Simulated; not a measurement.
```cif
data_cscl
_symmetry_space_group_name_H-M 'Pm-3m'
_symmetry_Int_Tables_number 221
_cell_length_a 4.2057
_cell_length_b 4.2057
_cell_length_c 4.2057
_cell_angle_alpha 90.000
_cell_angle_beta 90.000
_cell_angle_gamma 90.000
_cell_volume 74.39
loop_
_atom_site_label
_atom_site_type_symbol
_atom_site_symmetry_multiplicity
_atom_site_Wyckoff_symbol
_atom_site_fract_x
_atom_site_fract_y
_atom_site_fract_z
_atom_site_occupancy
Cs1 Cs 1 a 0.00000 0.00000 0.00000 1
Cl1 Cl 1 b 0.50000 0.50000 0.50000 1
_calc_subject 'CsCl (Pm-3m): phonons and vibrational spectra'
_calc_method 'DFT PBE, scalar-relativistic, plane waves, PAW; PAW set soft_1'
_calc_program 'unnamed code'
_calc_settings_of_one_run 'cutoff 420 eV, 6×6×6 k-mesh, fixed occupations, PAW set soft 1'
_calc_cost '3 runs, 73 s in all on 4 threads of Intel Xeon at 2.50GHz (Skylake/Cascade Lake), shared host (the runs of this entry)'
_calc_notes 'Spin-orbit coupling is left out, which can matter for the heavy elements here. With the macroscopic field of the longitudinal modes the top of the zone-centre spectrum lies at 143 cm⁻¹, against 74 cm⁻¹ without it. These are harmonic frequencies at zero temperature: anharmonic shifts, linewidths and thermal expansion are left out.'
_calc_space_group_after_relaxation_within_0p01_a 'Pm-3m'
_calc_volume_per_atom '37.2 Å³'
_calc_gap_on_the_k_mesh '5.01 eV'
_calc_highest_optical_mode_at_the_zone_centre_no_lo_to_term '74.0 cm⁻¹'
_calc_top_of_the_zone_centre_spectrum_with_the_field '143 cm⁻¹'
_calc_lowest_optical_zone_centre_mode '74.0 cm⁻¹'
_calc_mean_high_frequency_dielectric_constant '2.74'
_calc_mean_static_dielectric_constant '10.3'
_calc_largest_born_charge_third_of_the_trace '1.32 e'
_calc_imaginary_modes_at_gamma_the_only_wavevector_solved 'none'
```

[Logs are printed without paths, hosts, clocks, repeated set-up lines and the standing remarks that a program may print on its own settings, such as how far it seeks lower states.]

[Hosts, paths, dates, database ids (printed as entryN), source tags and the programs' standing remarks are cut or masked in the printed files.]
